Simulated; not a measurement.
**Optical response of NaTcO4**

Wanted: where NaTcO4 starts to absorb, how strongly, and its refractive index.

Calculated with an electronic-structure code; DFT, PBE, plane-wave PAW, default files, scalar-relativistic, independent-particle optical response without local fields.

## Step 1: The starting structure

It takes space group I4_1/a (No. 88, tetragonal). The conventional cell has a = 5.295 Å, b = 5.295 Å, c = 11.747 Å, α = 90.00°, β = 90.00°, γ = 90.00°. Tc has 4 O at 1.72 Å nearest. Nearest to Na lie 8 O at 2.51 to 2.60 Å. O has 1 Tc at 1.72 Å and 2 Na at 2.51 to 2.60 Å nearest. Farther neighbours and most contacts between anions are not listed.

## Step 2: Ground state and bands

The self-consistent density comes first; it also tells whether there is a gap, which decides the occupations and the need for a Drude term.

This step: DFT, PBE, plane-wave PAW, default files, scalar-relativistic, ground state.

Input file input.yaml:

```yaml
crystal:
  lattice:
    - [-2.64725, 2.64725, 5.8735]
    - [2.64725, -2.64725, 5.8735]
    - [2.64725, 2.64725, -5.8735]
  atoms:
    - { symbol: Tc, position: [0.5, 0.5, 0.0] }
    - { symbol: Tc, position: [0.25, 0.75, 0.5] }
    - { symbol: Na, position: [0.0, 0.0, 0.0] }
    - { symbol: Na, position: [0.75, 0.25, 0.5] }
    - { symbol: O, position: [0.56803, 0.96157, 0.86484] }
    - { symbol: O, position: [0.45319, 0.81803, 0.10646] }
    - { symbol: O, position: [0.09673, 0.70319, 0.13516] }
    - { symbol: O, position: [0.71157, 0.34673, 0.89354] }
    - { symbol: O, position: [0.18197, 0.28843, 0.63516] }
    - { symbol: O, position: [0.29681, 0.43197, 0.39354] }
    - { symbol: O, position: [0.65327, 0.54681, 0.36484] }
    - { symbol: O, position: [0.03843, 0.90327, 0.60646] }
kpoints:
  mp_grid: { grid: [6, 6, 6] }
  band_path:
    path:
      - [[0.0, 0.0, 0.0], [0.5, -0.5, 0.0], [0.5, -0.5, 0.10157012], [0.30078506, -0.30078506, 0.30078506], [0.0, 0.0, 0.0], [0.5, 0.5, -0.5], [0.69921494, 0.30078506, -0.30078506], [0.5, 0.0, 0.0], [0.75, -0.25, -0.25], [0.89842988, 0.10157012, -0.5], [0.5, 0.5, -0.5]]
      - [[0.5, -0.5, 0.0], [0.75, -0.25, -0.25]]
    npoints: 5
scf:
  occupations: { method: fermi_dirac, width: 0.05 }
  n_extra_bands: 16
hamiltonian:
  xc: pbe
  pseudopotentials: { kind: paw }
output:
  forces: true
  stress: true
  populations: true
  write_bands: true
```

Launch:

```
$ dft run input.yaml --threads 4 --pin off --max-ram 8192MiB --backend cpu --events-out ev --progress --plain --runs-dir out
```

Numbers of over 12 decimals in the logs are rounded to 6 here.

The program printed:

```text
scf.n_extra_bands = 16 over 48 filled bands (N_el = 96.0): the run solves 64 bands
Engine: dft, x86_64-unknown-linux-gnu
Pseudopotentials: kind: paw
Pseudopotential: Tc, paw, valence charge 15, recommended cutoff 500 eV (normal), Tc.paw
Pseudopotential: Na, paw, valence charge 9, recommended cutoff 420 eV (normal), Na.paw
Pseudopotential: O, paw, valence charge 6, recommended cutoff 420 eV (normal), O.paw
Functional definition: PBE
  parameter kappa = 0.804
  parameter beta = 0.066725
  exchange = pbe_x(kappa = kappa, mu = beta*pi^2/3)
  correlation = pbe_c(beta = beta)
Crystal: 12 atoms, lattice volume = 164.644 Å³
Basis set: ecut = 500 eV, 4197 PW (Γ), exchange–correlation on 108×108×108 points (8 copies of the dense FFT grid, shifted against one another)
Bands: 64, of which v1, the nominal top of the filled ones, is band 48 counted from 1 (47 counted from 0)
Symmetry: 8 space group operations
Space group: I41/a (ITA 88), of the structure as read, at distance tolerance 5.5e-5 Å
k-points: 36 of 216
Non-local potential: Tc, projectors of the file, l = 0: 3, l = 1: 3, l = 2: 2, l = 3: 2
Non-local potential: Na, projectors of the file, l = 0: 3, l = 1: 2, l = 2: 1
Non-local potential: O, projectors of the file, l = 0: 2, l = 1: 2, l = 2: 1
PAW form: soft (Blöchl's): semilocal exchange-correlation on the pseudo side does not see the compensation charge
PAW one-centre angular grid: Tc, 590 points (default); XC on 64 Gauss nodes
PAW one-centre angular grid: Na, 110 points (default); XC on 64 Gauss nodes
PAW one-centre angular grid: O, 110 points (default); XC on 64 Gauss nodes
Initial density: superposition of atomic densities (chi_scale 0.1, normalization cell, long waves kept (reshape's long-wave potential 0.02 eV rms))
Initial wavefunctions: pseudopotential atomic-orbital guess
Functional: x = pbe(κ = 0.804, μ = 0.219515), c = pbe(β = 0.066725)
SCF iter   1: F=—  HF=-18310.847400 eV  |F-HF|=—  |Δ(HF+E_count)|=         —  Δρ=6.72e-2  dr2=5.54e0  ethr=3.10e-3  ⟨swp⟩=5.9  Hψ=7969  notcnv=0  defer=100
preconditioner: auto → Resta (q_TF=auto, 2.494 Å⁻¹)  ε∞=4.3  [insulator: Δε(μ)=2.852 eV  Ē_g=12.690 eV  σ=0.050 eV  W_gap=1.00  n_scr=36 (ndim 8)  ℏωp=23.2 eV  f_vac=0.002  D(μ)=0.00/eV (n_scr^D=0)  ε∞_Penn≈4.3]
SCF iter   2: F=—  HF=-18309.197807 eV  |F-HF|=—  |Δ(HF+E_count)|=    1.65e0  Δρ=3.32e-2  dr2=1.62e0  ethr=3.10e-3  ⟨swp⟩=2.0  Hψ=4475  notcnv=0  defer=421
SCF iter   3: F=—  HF=-18308.752166 eV  |F-HF|=—  |Δ(HF+E_count)|=   4.46e-1  Δρ=7.49e-3  dr2=1.41e-1  ethr=1.69e-3  ⟨swp⟩=2.0  Hψ=3406  notcnv=0  defer=421
SCF iter   4: F=—  HF=-18308.735413 eV  |F-HF|=—  |Δ(HF+E_count)|=   1.68e-2  Δρ=2.08e-3  dr2=7.64e-3  ethr=1.47e-4  ⟨swp⟩=2.0  Hψ=3406  notcnv=0  defer=421
SCF iter   5: F=—  HF=-18308.739045 eV  |F-HF|=—  |Δ(HF+E_count)|=   3.63e-3  Δρ=5.01e-4  dr2=5.55e-4  ethr=7.96e-6  ⟨swp⟩=2.0  Hψ=2698  notcnv=0  defer=421
SCF iter   6: F=—  HF=-18308.739488 eV  |F-HF|=—  |Δ(HF+E_count)|=   4.43e-4  Δρ=1.43e-4  dr2=2.70e-5  ethr=5.79e-7  ⟨swp⟩=2.0  Hψ=3206  notcnv=0  defer=421
SCF iter   7: F=—  HF=-18308.739359 eV  |F-HF|=—  |Δ(HF+E_count)|=   1.28e-4  Δρ=3.52e-5  dr2=2.05e-6  ethr=2.81e-8  ⟨swp⟩=2.0  Hψ=3946  notcnv=0  defer=421
SCF iter   8: F=-18308.739364 eV  HF=-18308.739364 eV  |F-HF|=1.30e-7  |Δ(HF+E_count)|=   4.13e-6  Δρ=6.56e-6  dr2=9.09e-8  ethr=1.04e-10  ⟨swp⟩=10.8  Hψ=11303  notcnv=0
SCF 1 converged in 8 iterations: F = -18308.739364 eV  dr2 = 9.09e-8
  greatest PAW one-centre occupation: 0.999 electrons in one spin orbital (limit 2), on the Na atom at site 3 (counted from 0), in its partial waves of l = 0
NSCF: frozen V_eff on 57 k-points
SCF converged after 8 iterations
Free energy (F): -18308.739364 eV
Harris-Foulkes:  -18308.739364 eV  (|F-HF|=1.30e-7)
Internal energy: -18308.739364 eV  (E = F + TS)
E sigma→0 (E₀):  -18308.739364 eV
Fermi energy:    5.466308 eV
--- Per-component energies (eV) ---
  E_band       = -1181.972190
  E_kinetic    = 2862.502552
  E_local      = -9872.019051  (includes V_loc(G=0)·N_el)
  E_nonlocal   = 1190.765340
  E_hartree    = 3335.784600
  E_xc         = -1138.881116
  E_vxc        = -1431.266630  (∫ρ·V_xc dr)
  E_paw        = -8344.545406  (= ΣΔE_a)
  E_vpaw       = -603.533230  (= ΣTr[D̂ρ^β])
  E_aug_tail   = 0.008107  (compensation charges beyond the density's cutoff)
  E_ewald      = -6342.354389
  E_smearing   = -0.000000  (= −TS)
  E_closure    = -0.000000  (closes the sum)
  Σ components = -18308.739364   (vs F -18308.739364, Δ=0.00e0)
--- Forces (eV/Å), atoms counted from 1 ---
  atom   1  Tc     0.00000000     0.00000000     0.00000000
  atom   2  Tc     0.00000000     0.00000000     0.00000000
  atom   3  Na    -0.00000000     0.00000000     0.00000000
  atom   4  Na     0.00000000     0.00000000     0.00000000
  atom   5  O      0.12619954     0.20252814     0.16374823
  atom   6  O      0.20252814    -0.12619954     0.16374823
  atom   7  O     -0.12619954    -0.20252814     0.16374823
  atom   8  O     -0.20252814     0.12619954     0.16374823
  atom   9  O     -0.12619954    -0.20252814    -0.16374823
  atom  10  O     -0.20252814     0.12619954    -0.16374823
  atom  11  O      0.12619954     0.20252814    -0.16374823
  atom  12  O      0.20252814    -0.12619954    -0.16374823
  max |Σ_I F_I| component: 2.78e-17 eV/Å
--- Stress (GPa, compression-positive) ---
        3.725123      -0.000000       0.000000
        0.000000       3.725123      -0.000000
        0.000000       0.000000       3.561556
  P = ⅓ Tr σ = 3.6706 GPa (36.706 kbar)
--- Band table (eV; the first three rows and the last of 36) ---
  k-point 0: bands = [... 44 lower, 3.2339, 3.7877, 3.9781, 3.9781, 6.8668, 7.1422, 7.6650, 7.6733, ... 12 higher]
  k-point 1: bands = [... 44 lower, 3.3833, 3.6909, 3.7919, 3.9605, 7.0001, 7.2309, 7.6381, 7.6846, ... 12 higher]
  k-point 2: bands = [... 44 lower, 3.4469, 3.5350, 3.5838, 3.8322, 7.2492, 7.4423, 7.5599, 7.7011, ... 12 higher]
  k-point 35: bands = [... 44 lower, 3.7644, 3.7644, 3.8301, 3.8301, 7.1070, 7.1070, 7.4574, 7.4574, ... 12 higher]
--- Löwdin populations: 12 sites ---
  site symbol       q [e]
     0     Tc     13.2281
     1     Tc     13.2281
     2     Na      8.2540
     3     Na      8.2540
     4      O      6.5772
     5      O      6.5772
     6      O      6.5772
     7      O      6.5772
     8      O      6.5772
     9      O      6.5772
    10      O      6.5772
    11      O      6.5772
  spilling = 0.004358 (of n_electrons = 96.000000)
```

Wall time 16 s (4 threads of AMD EPYC 7R13 (Zen 3), shared host); peak memory 1.1 GiB; 38 s of CPU time.

The column dr2 measures how far the density is from self-consistency, as an energy; F and HF (Harris–Foulkes) agree once it is small.

Read-outs, printed or worked out from the files:

```
free energy                  : -18308.7394 eV
Fermi energy                 : 5.466 eV
gap by band count            : 2.889 eV
electrons                    : 96
symmetry operations          : 8
pressure                     : 3.671 GPa
gap on the k-mesh            : 2.889 eV
volume                       : 164.6 Å³
gap on the path              : 2.889 eV
least direct gap on the path : 2.889 eV
```

There is a gap, 2.89 eV on the path, so no carriers' term is needed. The cell is left with a pressure of 3.7 GPa and forces up to 0.29 eV/Å, as it stands unrelaxed at this level.

Electronic bands along the path, in eV, zero at the Fermi level; v1 is the highest filled band, c1 the lowest empty one:

```csv
point,v4,v3,v2,v1,c1,c2,c3,c4
Γ,-2.23,-1.68,-1.49,-1.49,1.40,1.68,2.20,2.21
0.60 of the way,-1.96,-1.96,-1.87,-1.60,1.73,1.93,2.11,2.24
X,-1.92,-1.92,-1.84,-1.84,1.98,1.98,2.16,2.16
0.60 of the way,-2.00,-1.90,-1.82,-1.78,1.97,1.97,2.15,2.16
Y,-2.00,-1.89,-1.80,-1.73,1.96,1.96,2.13,2.15
0.60 of the way,-1.94,-1.91,-1.71,-1.63,1.77,1.96,2.07,2.09
S,-1.95,-1.82,-1.66,-1.65,1.71,1.97,2.06,2.06
0.40 of the way,-1.95,-1.90,-1.69,-1.61,1.62,1.89,2.12,2.19
Γ,-2.23,-1.68,-1.49,-1.49,1.40,1.68,2.20,2.21
0.40 of the way,-1.98,-1.61,-1.53,-1.53,1.43,1.70,2.11,2.16
Z,-1.70,-1.70,-1.64,-1.64,1.64,1.64,1.99,1.99
0.40 of the way,-1.75,-1.70,-1.65,-1.62,1.67,1.71,2.00,2.02
S1,-1.95,-1.82,-1.66,-1.65,1.71,1.97,2.06,2.06
0.60 of the way,-2.01,-1.81,-1.75,-1.64,1.70,2.00,2.05,2.11
N,-1.94,-1.92,-1.74,-1.64,1.69,2.01,2.06,2.12
0.40 of the way,-1.98,-1.89,-1.81,-1.64,1.78,2.02,2.05,2.16
P,-1.94,-1.94,-1.83,-1.83,1.98,1.98,2.16,2.16
0.40 of the way,-1.98,-1.91,-1.84,-1.80,1.96,1.99,2.14,2.17
Y1,-2.00,-1.89,-1.80,-1.73,1.96,1.96,2.13,2.15
0.40 of the way,-1.78,-1.77,-1.71,-1.64,1.81,1.83,2.07,2.07
Z,-1.70,-1.70,-1.64,-1.64,1.64,1.64,1.99,1.99
jump to X,-1.92,-1.92,-1.84,-1.84,1.98,1.98,2.16,2.16
0.60 of the way,-1.93,-1.93,-1.83,-1.83,1.98,1.98,2.16,2.16
P,-1.94,-1.94,-1.83,-1.83,1.98,1.98,2.16,2.16
```

## Step 3: Spectrum

With the density converged, the vertical transitions are summed over the zone.

This step: DFT, PBE, plane-wave PAW, default files, scalar-relativistic, independent-particle optical response without local fields.

input.yaml, the sections that differ from step 2:

```yaml
kpoints:
  mp_grid: { grid: [6, 6, 6] }
scf:
  occupations: { method: fixed }
output:
  optics:
    e_range: [0, 14]
    de: 0.05
    sigma: 0.1
    nscf_kmesh: { grid: [6, 6, 6] }
    bands: { spectra_wanted_up_to: 14 }
# crystal, hamiltonian: as in step 2
```

The program printed:

```text
[...]
Crystal: 12 atoms, lattice volume = 164.644 Å³
Basis set: ecut = 500 eV, 4197 PW (Γ)
Bands: 60, of which v1, the nominal top of the filled ones, is band 48 counted from 1 (47 counted from 0)
Symmetry: 8 space group operations
[...]
k-points: 36 of 216
[...]
SCF iter   1: F=—  HF=-18310.854474 eV  |F-HF|=—  |Δ(HF+E_count)|=         —  Δρ=6.73e-2  dr2=5.55e0  ethr=3.10e-3  ⟨swp⟩=4.0  Hψ=6651  notcnv=0  defer=288
[...]
SCF iter  13: F=-18308.739599 eV  HF=-18308.739599 eV  |F-HF|=3.64e-12  |Δ(HF+E_count)|=  4.00e-11  Δρ=4.76e-8  dr2=4.58e-12  ethr=1.00e-12  ⟨swp⟩=10.8  Hψ=7127  notcnv=0
SCF 1 converged in 13 iterations: F = -18308.739599 eV  dr2 = 4.58e-12
[...]
NSCF: frozen V_eff on 36 k-points
[...]
output.optics: what the bands over the 97 summed would add to eps1, eps2 and the energy-loss function is held between a lower and an upper bound (10 Lanczos steps). eps1, eps2 and their loss function (loss_summed_bands) are given on every row as the summed bands alone make them. Along an axis, on a row where the two bounds hold the loss function to about 1 % of the greater of itself and 0.5 % of |1/eps|, its cell (loss_completed) is given, with the completed eps1 and eps2 that it is formed of (a cell that is left empty reads nan in the table and null in the record). The two bounds hold it so along every axis on all 281 rows up to 14.000 eV. [rest of the remark cut]
SCF converged after 13 iterations
Free energy (F): -18308.739599 eV
[...]
Internal energy: -18308.739599 eV  (E = F + TS)
E sigma→0 (E₀):  -18308.739599 eV
Fermi energy:    3.978101 eV
[...]
--- Band table (eV; the first three rows and the last of 36) ---
  k-point 0: bands = [... 44 lower, 3.2340, 3.7877, 3.9781, 3.9781, 6.8668, 7.1422, 7.6650, 7.6733, ... 8 higher]
  k-point 1: bands = [... 44 lower, 3.3833, 3.6909, 3.7920, 3.9605, 7.0001, 7.2309, 7.6381, 7.6846, ... 8 higher]
  k-point 2: bands = [... 44 lower, 3.4469, 3.5351, 3.5839, 3.8322, 7.2492, 7.4423, 7.5599, 7.7011, ... 8 higher]
  k-point 35: bands = [... 44 lower, 3.7644, 3.7644, 3.8302, 3.8302, 7.1070, 7.1070, 7.4574, 7.4574, ... 8 higher]
```

It took 87 s on 4 threads; peak memory 2.5 GiB; 5.4 min of CPU time.

Read-outs, printed or worked out from the files:

```
electronic dielectric constant ε∞, mean over x, y and z (by symmetry where fewer were run)                                                          : 5.087
absorption onset, first axis (α over 10⁴ cm⁻¹, or the direct gap if that lies higher)                                                               : 3.159 eV
main peak of Im epsilon, first axis                                                                                                                 : 3.768 eV
centre of weight of the strongest loss peak in the window                                                                                           : 8.766 eV
photocurrent from vertical transitions in a film 500 nm thick on a perfect mirror (two passes), AM1.5G, no front reflection, all carriers collected : 1.330 mA/cm²
least direct gap on the mesh                                                                                                                        : 2.889 eV
bands summed                                                                                                                                        : 97
spectra valid up to                                                                                                                                 : 23.84 eV
program's estimate of the k-sum error in Im epsilon                                                                                                 : 0.16 %
electrons in the f-sum                                                                                                                              : 43.63
```

The Im ε has structure finer than the step of the table below, so its rows give means over 0.5 eV, whole bins alone (the curve runs from 0 to 14 eV). Peaks (eV: height): E ∥ x or y 3.75: 11.4, 7.45: 8.74, 9.50: 3.43; E ∥ z 3.50: 9.12, 5.90: 4.72, 7.65: 6.60, 9.35: 4.09.

Table of Im ε by photon energy; means over each step:

```csv
photon energy (eV),E ∥ x or y,E ∥ z
2.5,0,0
3.0,0.107,0.281
3.5,4.92,7.54
4.0,9.03,6.85
4.5,5.07,4.36
5.0,2.16,1.94
5.5,2.34,2.78
6.0,3.41,4.10
6.5,4.37,3.58
7.0,6.57,4.46
7.5,7.83,5.61
8.0,5.13,4.86
8.5,1.03,2.25
9.0,1.16,1.85
9.5,3.02,3.54
10.0,2.69,2.25
10.5,1.56,1.59
11.0,0.735,1.05
11.5,0.793,0.948
12.0,0.906,1.03
12.5,0.968,1.04
13.0,1.01,0.917
13.5,0.988,0.905
```

Table of Re ε by photon energy:

```csv
photon energy (eV),E ∥ x or y,E ∥ z
0.0,5.11,5.05
0.5,5.14,5.08
1.0,5.26,5.20
1.5,5.47,5.43
2.0,5.83,5.83
2.5,6.50,6.59
3.0,8.05,8.66
3.5,11.8,8.56
4.0,3.53,3.34
4.5,0.958,1.52
5.0,2.30,2.38
5.5,3.91,4.46
6.0,4.25,2.51
6.5,4.96,3.87
7.0,3.23,2.66
7.5,0.405,2.94
8.0,-2.31,-1.55
8.5,-1.81,-2.28
9.0,1.38,2.12
9.5,0.826,-0.0883
10.0,-0.550,-0.457
10.5,-0.772,-0.261
11.0,-0.0362,0.0557
11.5,0.607,0.534
12.0,0.778,0.761
12.5,0.910,0.752
13.0,0.940,0.907
13.5,1.01,1.08
14.0,1.11,1.26
```

The loss function −Im 1/ε at q → 0 has structure finer than the step of the table below, so its rows give means over 0.25 eV, whole bins alone (the curve runs from 0 to 14 eV). Peaks (eV: height): E ∥ x or y 8.750: 2.43, 11.050: 1.51; E ∥ z 4.800: 0.305, 8.700: 1.64, 11.050: 1.02.

Loss function −Im 1/ε at q → 0 against energy loss; means over each step:

```csv
energy loss (eV),E ∥ x or y,E ∥ z
2.75,8.4e-6,5.9e-6
3.00,3.9e-4,6.5e-4
3.25,0.00873,0.0156
3.50,0.0254,0.0573
3.75,0.0557,0.0931
4.00,0.0975,0.120
4.25,0.143,0.161
4.50,0.178,0.203
4.75,0.300,0.291
5.00,0.221,0.202
5.25,0.143,0.118
5.50,0.111,0.0964
5.75,0.106,0.115
6.00,0.114,0.172
6.25,0.113,0.182
6.50,0.0997,0.133
6.75,0.102,0.147
7.00,0.119,0.164
7.25,0.122,0.168
7.50,0.116,0.138
7.75,0.145,0.158
8.00,0.152,0.190
8.25,0.135,0.272
8.50,0.227,0.267
8.75,1.35,0.910
9.00,0.407,0.251
9.25,0.289,0.224
9.50,0.282,0.271
9.75,0.329,0.358
10.00,0.349,0.443
10.25,0.436,0.503
10.50,0.517,0.638
10.75,0.836,0.731
11.00,1.38,0.981
11.25,1.12,0.927
11.50,0.805,0.794
11.75,0.696,0.682
12.00,0.633,0.629
12.25,0.584,0.604
12.50,0.551,0.625
12.75,0.529,0.618
13.00,0.528,0.554
13.25,0.514,0.509
13.50,0.490,0.451
13.75,0.459,0.398
```

Values under 1 per cm are given as 1. The absorption coefficient by photon energy:

```csv
photon energy (eV),E ∥ x or y (1/cm),E ∥ z (1/cm)
0.000,1,1
0.500,1,1
1.000,1,1
1.500,1,1
2.000,1,1
2.500,1,1
3.000,867,1098
3.500,1.9e5,5.0e5
4.000,7.0e5,5.9e5
4.500,7.2e5,6.0e5
5.000,2.9e5,2.5e5
5.500,3.0e5,3.0e5
6.000,4.5e5,6.9e5
6.500,5.5e5,5.9e5
7.000,1.1e6,8.4e5
7.500,1.6e6,1.0e6
8.000,1.7e6,1.5e6
8.500,1.2e6,1.5e6
9.000,3.7e5,5.3e5
9.500,1.1e6,1.3e6
10.000,1.3e6,1.2e6
10.500,1.2e6,1.0e6
11.000,6.7e5,7.6e5
11.500,5.2e5,6.2e5
12.000,5.6e5,6.2e5
12.500,5.8e5,6.6e5
13.000,6.2e5,5.6e5
13.500,6.1e5,5.4e5
14.000,6.4e5,6.6e5
```

The reflectivity at normal incidence has structure finer than the step of the table below, so its rows give means over 0.5 eV, whole bins alone (the curve runs from 0 to 14 eV). Peaks (eV: height): E ∥ x or y 3.75: 38.7, 8.45: 70.2, 10.65: 33.8; E ∥ z 3.45: 35.5, 5.90: 22.7, 8.05: 39.5, 8.60: 57.2, 9.60: 28.7.

Reflectivity at normal incidence against photon energy; means over each step:

```csv
photon energy (eV),E ∥ x or y (%),E ∥ z (%)
0.5,15.1,14.9
1.0,15.4,15.3
1.5,16.1,16.0
2.0,17.2,17.2
2.5,19.1,19.4
3.0,23.3,25.1
3.5,32.6,34.0
4.0,35.1,29.8
4.5,27.4,23.4
5.0,12.2,11.4
5.5,14.9,17.1
6.0,18.9,20.4
6.5,22.3,18.6
7.0,28.9,22.0
7.5,37.9,26.8
8.0,46.9,35.7
8.5,62.3,39.4
9.0,7.97,9.73
9.5,19.2,25.9
10.0,27.5,25.6
10.5,31.6,22.6
11.0,19.3,15.9
11.5,5.84,7.36
12.0,4.97,6.07
12.5,4.82,6.06
13.0,4.95,4.49
13.5,4.55,3.85
```

Optical constants at common wavelengths, from n + ik = √ε:

```csv
wavelength (nm),n xy,k xy,R (%) xy,1/α xy,n z,k z,R (%) z,1/α z
1064,2.31,0.000,15.6,over 1 mm,2.29,0.000,15.4,over 1 mm
532,2.49,0.000,18.3,over 1 mm,2.50,0.000,18.4,over 1 mm
405,2.90,0.007,23.8,4.9 µm,3.05,0.013,25.6,2.5 µm
365,3.36,0.401,29.9,72 nm,3.60,1.075,35.5,27 nm
308,2.51,1.713,34.2,14 nm,2.31,1.469,29.5,17 nm
248,1.62,0.580,10.0,34 nm,1.61,0.487,8.7,41 nm
193,2.31,0.820,20.5,19 nm,2.13,0.759,17.8,20 nm
```

Rows near the edge hang on the gap, which this functional as a rule makes too small, and phonon-assisted absorption is left out.

Through 1 µm of it, D65 light comes out colourless, dimmed by reflection (x = 0.319, y = 0.337; 69 % transmitted).

The f-sum over the summed bands holds 43.6 of the cell's 96 electrons outside the frozen cores, 48 of which lie in bands more than 12 eV below the Fermi level, whose transitions come at higher energies. Up to 14 eV the strength has a mean oscillator energy of 6.5 eV, and these transitions give 85 % of ε∞ − 1 along x; the rest comes from higher ones.

[end of part 1 of 2]

[Logs are printed without paths, hosts, clocks, repeated set-up lines and the standing remarks that a program may print on its own settings, such as how far it seeks lower states.]

[Hosts, paths, dates, database ids (printed as entryN), source tags and the programs' standing remarks are cut or masked in the printed files.]
